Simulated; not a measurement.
## Formation energy and levels of the hydrogen interstitial H_i (10-fold void) in C (Fd-3m)

Wanted: the transition levels of a hydrogen interstitial in C (Fd-3m), from a cell of 128 host atoms with 1 H put in.

Method: place-levels on PBEsol runs: charge-transition levels and formation energies with image-charge correction and potential alignment at the atomic sites.

The experiments to compare with:

For C, diamond (bulk crystal), “Enhanced Electron Emission Performance and Air‐Surface Stability in ScO‐Terminated Diamond for Thermionic Energy Converters” (2024, pmc:11600692) quotes earlier work: band gap (experimental band gap used as input) 5.47 eV [Literature experimental gap used as input, no source or temperature given; indirect gap …].

### 1. The structure

The cell holds 129 atoms: 128 C and 1 H. Its edges and angles: a = 10.052 Å, b = 10.052 Å, c = 10.052 Å, α = 60.0°, β = 60.0°, γ = 60.0°. It derives from C (space group Fd-3m). Nearest the centre at fractional (0.188, 0.688, 0.688): H129 at 0.00 Å, C63 at 1.54 Å, C31 at 1.54 Å, C61 at 1.54 Å, C55 at 1.54 Å, C32 at 1.78 Å, C62 at 1.78 Å, C56 at 1.78 Å.

Known beforehand: the electronic dielectric constant, 5.87, and the static one, 5.87, from a response run on this crystal (DFPT, PBEsol) at that run's own cell.

The cell's shortest repeat is 10.1 Å.

### 2. What was run first

Levels follow from differences of total energies between charge states, each relaxed by itself.

Each atom starts 0.05 Å or so off its site in a random direction: a symmetric start keeps its symmetry, and would miss off-centre moves and Jahn–Teller distortions. Forces are taken at one point at (¼, ¼, ¼). The cell holds 1 electron more than the neutral one, with a uniform background that keeps it neutral on the whole.

The sampling was tested on the host first: at the k-points planned (1x1x1 shifted 0.25 0.25 0.25) its energy lies 0.034 eV an atom from the dense-mesh value, so the final energies take a denser sampling.

One state's input; the others differ in charge, spin, start and seed, and in occupations where the table says so.

File qm1.relax/input.yaml:

```yaml
crystal:
  lattice:
    - [0.0, 7.107606, 7.107606]
    - [7.107606, 0.0, 7.107606]
    - [7.107606, 7.107606, 0.0]
  atoms:
    - { symbol: C, position: [0.0, 0.0, 0.0] }
    - { symbol: C, position: [0.0625, 0.0625, 0.0625] }
[... 2 atom lines left out ...]
    - { symbol: C, position: [0.0, 0.0, 0.5] }
[... 1 atom line left out ...]
    - { symbol: C, position: [0.0, 0.0, 0.75] }
[... 9 atom lines left out ...]
    - { symbol: C, position: [0.0, 0.5, 0.0] }
[... 5 atom lines left out ...]
    - { symbol: C, position: [0.0, 0.5, 0.75] }
    - { symbol: C, position: [0.0625, 0.5625, 0.8125] }
    - { symbol: C, position: [0.0, 0.75, 0.0] }
[... 3 atom lines left out ...]
    - { symbol: C, position: [0.0, 0.75, 0.5] }
    - { symbol: C, position: [0.0625, 0.8125, 0.5625] }
    - { symbol: C, position: [0.0, 0.75, 0.75] }
    - { symbol: C, position: [0.0625, 0.8125, 0.8125] }
[... 4 atom lines left out ...]
    - { symbol: C, position: [0.25, 0.0, 0.5] }
[... 11 atom lines left out ...]
    - { symbol: C, position: [0.25, 0.5, 0.0] }
[... 4 atom lines left out ...]
    - { symbol: C, position: [0.3125, 0.5625, 0.5625] }
    - { symbol: C, position: [0.25, 0.5, 0.75] }
    - { symbol: C, position: [0.3125, 0.5625, 0.8125] }
[... 4 atom lines left out ...]
    - { symbol: C, position: [0.25, 0.75, 0.5] }
    - { symbol: C, position: [0.3125, 0.8125, 0.5625] }
    - { symbol: C, position: [0.25, 0.75, 0.75] }
[... 23 atom lines left out ...]
    - { symbol: C, position: [0.5, 0.5, 0.75] }
[... 41 atom lines left out ...]
    - { symbol: H, position: [0.1875, 0.6875, 0.6875] }
  host:
    repeats: [4, 4, 4]
    atoms:
      - { symbol: C, position: [0.0, 0.0, 0.0] }
      - { symbol: C, position: [0.25, 0.25, 0.25] }
total_charge: -1
basis:
  ecutwfc: 420
  xc_grid: 2
hamiltonian:
  xc: pbesol
kpoints:
  mp_grid: { grid: [1, 1, 1], shift: [0.25, 0.25, 0.25] }
scf:
  occupations: { method: fixed }
  max_iter: 80
output:
  forces: true
  charged_corrections:
    epsilon: 5.87
    static_epsilon: 5.87
    defect_position: [0.1875, 0.6875, 0.6875]
relax:
  f_tol: 0.02
  max_steps: 80
  random_displacement: { amplitude: 0.05, seed: 17 }
checkpoint:
  write: "../qm1.relax.run"
  compress: false
  write_wavefunctions: true
  write_every: 100000
```

On the command line:

```
> dft run input.yaml --threads 8 --pin off --max-ram 22609MiB --backend cpu --events-out ev --progress --plain --runs-dir out
```

Defect states can disperse in a cell of this size, so the energy is taken again at a 2×2×2 shifted mesh, on the relaxed structure.

The run of this state that the levels use, under PBEsol:

File qm1.point/input.yaml:

```yaml
crystal:
  checkpoint: "../qm1.relax.run"
  host: checkpoint
total_charge: -1
basis:
  ecutwfc: 420
  xc_grid: 2
hamiltonian:
  xc: pbesol
kpoints:
  mp_grid: { grid: [2, 2, 2], shift: [0.5, 0.5, 0.5] }
scf:
  occupations: { method: fermi_dirac, width: 0.01 }
  max_iter: 80
output:
  forces: true
  eigenvalues: true
  charged_corrections:
    epsilon: 5.87
    static_epsilon: 5.87
    defect_position: [0.1875, 0.6875, 0.6875]
  eigenstates: { localisation: true }
  populations: true
  band_densities: [{ bands: [v1, v1] }, { bands: [c1, c1] }]
  write_density: true
  write_potential: true
  volumetric_format: npy
  elf: true
checkpoint:
  read: "../qm1.relax.run"
  write: "../qm1.point.run"
  compress: false
  write_wavefunctions: false
  write_every: 100000
```

Relaxations under PBEsol at one point at (¼, ¼, ¼); times on 8 threads of Arm Neoverse V2, shared host:

```
charge  moment (μB)  occupations    outcome  steps  largest displacement against the far atoms (Å)     time
    −1            0        fixed  converged      9                                            0.04  2.2 min
     0            1        fixed  converged      7                                            0.03  2.7 min
    +1            0        fixed  converged     16                                            1.01  3.2 min
```

Single points under PBEsol at a 2×2×2 shifted mesh; times on 8 threads of Arm Neoverse V2, shared host:

```
charge  moment (μB)  occupations    outcome     time
    −1            0  fermi-dirac  converged     76 s
     0            1  fermi-dirac  converged  2.8 min
    +1            0  fermi-dirac  converged     70 s
```

Distances (Å) from H129 to the nearest atoms after relaxation with PBEsol:

```
charge  moment (μB)      1.      2.      3.      4.      5.      6.
    −1            0  C 1.49  C 1.50  C 1.50  C 1.55  C 1.79  C 1.79
     0            1  C 1.54  C 1.54  C 1.54  C 1.55  C 1.80  C 1.80
    +1            0  C 1.17  C 1.19  C 1.60  C 1.69  C 1.98  C 1.99
```

### 3. place-levels, PBEsol

A charged cell interacts with its images and the background, and its potential has another zero than the host's. place-levels removes the first by a point-charge model, screened by the static dielectric constant since the ions have relaxed around the charge, and the second by comparing potentials at atoms far from the defect.

The host is a run of the defect-free crystal in the same cutoffs, grids and k-points, so that basis and sampling errors cancel in part in the differences. The host is run in a cell of 2 atoms on a matching mesh. Its band edges are searched through the zone by a band path, so the gap is smaller than, or equal to, that on the mesh. Chemical potentials are energies per atom of H (H2 molecule), run with the same functional and cutoff.

File levels.point.yaml:

```yaml
host:
  run: host.point.run
states: [qm1.point.run, q0_M1.point.run, qp1.point.run]
geometry_from:
  qm1.point.run: qm1.relax.run
  q0_M1.point.run: q0_M1.relax.run
  qp1.point.run: qp1.relax.run
  host.point.run: host.relax.run
chemical_potentials:
  H:
    energy: -15.609288
    dataset: "<sha256 of the dataset>"
epsilon: 5.87
static_epsilon: 5.87
vertical:
  - { from: qm1.point.run, to: qm1.point_neutral.run }
  - { from: qp1.point.run, to: qp1.point_neutral.run }
```

On the command line:

```
> dft place-levels levels.point.yaml -- --threads 8 --pin off --max-ram 22609MiB
```

Numbers of over 12 decimals in the logs are rounded to 6 here.

The program printed:

```text
[... repeated set-up lines and file paths are left out, and long positions are rounded to six places ...]
(+1/0) 2.077 eV above the valence edge, 1.942 eV under the conduction edge
(0/-1) 3.552 eV above the valence edge, 0.466 eV under the conduction edge
formation energy of charge +1: +3.872 eV with the Fermi level at the valence edge
formation energy of charge 0: +5.949 eV with the Fermi level at the valence edge
formation energy of charge -1: +9.501 eV with the Fermi level at the valence edge
vertical -1 to 0: no energy, since no alignment is typed
  the change from vertical[0].from (qm1.point.run) to vertical[0].to (qm1.point_neutral.run): by its potential at epsilon 5.87 it stands at 0.210 0.712 0.711, with an rms radius of about 2.4 Å (1.4 1.4 1.4 Å across the planes of the cell's vectors); [...]
vertical +1 to 0: no energy, since no alignment is typed
  the change from vertical[1].from (qp1.point.run) to vertical[1].to (qp1.point_neutral.run): by its potential at epsilon 5.87 it stands at 0.039 0.653 0.782, with an rms radius of about 2.2 Å (1.0 1.7 0.9 Å across the planes of the cell's vectors); [...]
  edges by pbesol, gap 4.018 eV; the host is sampled to repeats of 20.10 Å
  the defect's cells are sampled to repeats of 20.10 Å, like sampling
  charge +1: -31598.7349 eV with its correction of +0.416 eV, at epsilon 5.87, aligned at sites: -0.0022 eV, mean over 46 atomic sites at or beyond 5.03 Å from the defect at [0.1875, 0.6875, 0.6875], with +0.000001 for the charge's moments and without [...]
  charge 0: +0.000 eV for its dipole among its images, +0.000 omitted
  charge -1: -31566.1027 eV with its correction of +0.313 eV, at epsilon 5.87, aligned at sites: +0.0822 eV, mean over 46 atomic sites at or beyond 5.03 Å from the defect at [0.1875, 0.6875, 0.6875], with +0.000000 for the charge's moments and without [...]
  of states[2] (qp1.point.run): it parts from the run at its places by a charge that spreads by about 1.7 Å along one vector (1.4 Å or more is wide), by its potential at epsilon 5.87, taken for that of held ions (one typed too small widens it), where the cell [...]
  of vertical[1].from (qp1.point.run): it parts from the run at its places by a charge that spreads by about 1.7 Å along one vector (1.4 Å or more is wide), by its potential at epsilon 5.87, taken for that of held ions (one typed too small widens it), where [...]
```

The job ended after 0.52 s (8 threads of Arm Neoverse V2, shared host).

Under PBEsol the gap is 4.02 eV, (+1/0) 2.08, (0/−1) 3.55 eV.

Levels between the charges placed, in eV above the valence top:

```
        gap (eV)  (+1/0)  (0/−1)
PBEsol      4.02    2.08    3.55
```

Corrections by state:

```
charge  moment (μB)  image terms and alignment (eV)  band filling (eV)  ε used  over the lowest of its charge, as the program ranks them, band filling apart (eV)
    +1          0.0                           0.416                  -    5.87                                                                              0.000
     0          1.0                           0.000                  -       -                                                                              0.000
    −1          0.0                           0.313                  -    5.87                                                                              0.000
```

The charged structures listed were also run neutral, and place-levels reads from each pair, by the potential or the spins, how wide the charge is by which they differ; that can be the carrier of either run.

```
charge  rms radius (Å)  spread where it is widest against the cell (Å)  wide from (Å)  reading
    +1             2.2                                            1.73           1.42     wide
    −1             2.4                                            1.40           1.42   narrow
```

The neutral runs of these pairs need not share the spin of the lowest neutral state, and very wide values only mean spread over the cell.

From the program's caveats on the states, each cut to its opening words:

- charge +1: it parts from the run at its places by a charge that spreads by about 1.7 Å along one vector (1.4 Å or more is wide), by its potential at epsilon 5.87, taken [...]

Chemical potentials of the elements' reference phases, run alike. Formation energy by charge state (elemental references; gap 4.02 eV):

```
charge  at valence top (eV)  at conduction bottom (eV)  correction included (eV)
    +1                 3.87                       7.89                      0.42
     0                 5.95                       5.95                      0.00
    −1                 9.50                       5.48                      0.31
```

| Fermi level (eV) | lowest formation energy (eV) |
| --- | --- |
| 0.00 | 3.87 |
| 0.36 | 4.24 |
| 0.73 | 4.60 |
| 1.09 | 4.97 |
| 1.46 | 5.33 |
| 1.82 | 5.70 |
| 2.19 | 5.95 |
| 2.56 | 5.95 |
| 2.92 | 5.95 |
| 3.29 | 5.95 |
| 3.65 | 5.85 |
| 4.02 | 5.48 |

### 4. The same at the relaxations' own k-points

The relaxations' own energies give the levels at their sampling, for comparison.

File levels.relax_mesh.yaml:

```yaml
host:
  run: host.relax.run
states: [qm1.relax.run, q0_M1.relax.run, qp1.relax.run]
chemical_potentials:
  H:
    energy: -15.609288
    dataset: "<sha256 of the dataset>"
```

On the command line:

```
> dft place-levels levels.relax_mesh.yaml -- --threads 8 --pin off --max-ram 22609MiB
```

The program printed:

```text
(+1/0) 1.919 eV above the valence edge, 2.090 eV under the conduction edge
(0/-1) 3.298 eV above the valence edge, 0.711 eV under the conduction edge
formation energy of charge +1: +3.927 eV with the Fermi level at the valence edge
formation energy of charge 0: +5.846 eV with the Fermi level at the valence edge
formation energy of charge -1: +9.144 eV with the Fermi level at the valence edge
  edges by pbesol, gap 4.009 eV; the host is sampled to repeats of 10.05 Å
[... the lines on each state left out ...]
```

Run time: 0.16 s. Hardware: 8 threads.

Levels between neighbouring charges, in eV above the valence top:

```
                        gap (eV)  (+1/0)  (0/−1)
one point at (¼, ¼, ¼)      4.01    1.92    3.30
  a 2×2×2 shifted mesh      4.02    2.08    3.55
```

Going from one point at (¼, ¼, ¼) to a 2×2×2 shifted mesh moves the levels that carry no band-filling term by up to 0.25 eV and formation energies against the elements by up to 0.36 eV.

### 5. Placing the levels, r2SCAN

r2SCAN on the same structure is run to see how far the result rests on the functional, though not on the errors that semilocal functionals share.

qm1.r2scan/input.yaml, as its differences from qm1.point/input.yaml of step 2:

```diff
@@ -5,6 +5,6 @@
 basis:
-  ecutwfc: 420
+  ecutwfc: 500
   xc_grid: 2
 hamiltonian:
-  xc: pbesol
+  xc: r2scan
 kpoints:
@@ -27,6 +27,4 @@
   volumetric_format: npy
-  elf: true
 checkpoint:
-  read: "../qm1.relax.run"
-  write: "../qm1.point.run"
+  write: "../qm1.r2scan.run"
   compress: false
```

Elapsed: 1.7 min, on 8 threads; peak memory 6.5 GiB; 13 min of CPU time.

File levels.r2scan.yaml:

```yaml
host:
  run: host.r2scan.run
  levels_from: { run: edges.r2scan.run }
states: [qm1.r2scan.run, q0_M1.r2scan.run, qp1.r2scan.run]
geometry_from:
  qm1.r2scan.run: qm1.relax.run
  q0_M1.r2scan.run: q0_M1.relax.run
  qp1.r2scan.run: qp1.relax.run
  host.r2scan.run: host.relax.run
chemical_potentials:
  H:
    energy: -15.945667
    dataset: "<sha256 of the dataset>"
```

On the command line:

```
> dft place-levels levels.r2scan.yaml -- --threads 8 --pin off --max-ram 22609MiB
```

The program printed:

```text
(+1/0) 2.299 eV above the valence edge, 2.060 eV under the conduction edge
(0/-1) 3.879 eV above the valence edge, 0.480 eV under the conduction edge
formation energy of charge +1: +4.165 eV with the Fermi level at the valence edge
formation energy of charge 0: +6.464 eV with the Fermi level at the valence edge
formation energy of charge -1: +10.343 eV with the Fermi level at the valence edge
  edges by r2scan of host.levels_from (edges.r2scan.run), its mesh sampled to repeats of 32.67 Å (the valence edge +0.226 eV and the conduction edge -0.320 eV from those of the host's own run), gap 4.358 eV; the host is sampled to repeats of 20.10 Å
[... the lines on each state left out ...]
```

It took 0.41 s on 8 threads.

Under r2SCAN the gap is 4.36 eV, (+1/0) 2.30, (0/−1) 3.88 eV.

### 6. Cost and result

Levels between neighbouring charges, in eV above each run's own valence top:

```
                                                 gap (eV)  (+1/0)  (0/−1)  CPU time a state at this stage (restarts are quicker than cold starts)
                     PBEsol, 2×2×2 shifted mesh      4.02    2.08    3.55                                                                  12 min
r2SCAN on PBEsol structures, 2×2×2 shifted mesh      4.36    2.30    3.88                                                                  19 min
```

### 7. Results

```yaml
gap_of_the_host: 4.02 eV (PBEsol)
level_plus_1_over_0: 2.08 eV above the valence top
level_0_minus_1: 3.55 eV above the valence top
lowest_of_the_charges_placed_just_above_the_valence_top_0p02_ev: +1
lowest_of_the_charges_placed_just_below_the_conduction_bottom_0p02_ev: −1
lowest_formation_energy_at_mid_gap_of_the_charges_run_elemental_references: 5.88 eV
```

What this shows: Of the charges placed (−1, 0 and +1), the lowest changes at 2.08 eV (+1/0) and 3.55 eV (0/−1) above the valence top, in a gap of 4.02 eV. Charges above +1 and below −1 were not placed, so these runs say nothing of levels that involve them. States placed: +1 at 0 μB; 0 at 1 μB; −1 at 0 μB. Other spin states or structures, where not listed, weren't placed. At charge +1 the atom put in ends up to 1.0 Å from its starting place, so the name tells the start alone and the levels can join different sites. H is taken at its element; compounds, which aren't counted here, bound the chemical potentials and would shift these formation energies. Going from one point at (¼, ¼, ¼) to a 2×2×2 shifted mesh moves the levels that carry no band-filling term by up to 0.25 eV and formation energies against the elements by up to 0.36 eV. Keep in mind: PBEsol makes the gap too small and tends to spread out bound carriers; force components of up to 0.25 eV/Å remain in a run at the final settings.

Computed beside measured:

```
                             quantity  measured           PBEsol           r2SCAN
band gap (least gap of the host) (eV)      5.47  4.02 (-1.45 eV)  4.36 (-1.11 eV)
```

Measured values from pmc:11600692 (2024).

Verdict: For the band gap, of the levels listed nearest comes r2SCAN (-1.11 eV, a clear miss) and farthest PBEsol (-1.45 eV, a clear miss). Local and semilocal functionals usually give gaps below the measured ones. Zero-point and thermal motion shift the measured gap.

[Logs are printed without paths, hosts, clocks, repeated set-up lines and the standing remarks that a program may print on its own settings, such as how far it seeks lower states.]

[Hosts, paths, dates, database ids (printed as entryN), source tags and the programs' standing remarks are cut or masked in the printed files.]

[Where a table of states has a column of steps, it counts the stored structures, which are thinned; the runs took as many ionic steps or more.]

[A defect's name tells the site on which it was built; relaxed atoms can leave that site.]

[For some hosts the program warned that the k-mesh of the response run may be too coarse for force constants and the static dielectric constant; such warnings are not shown here.]
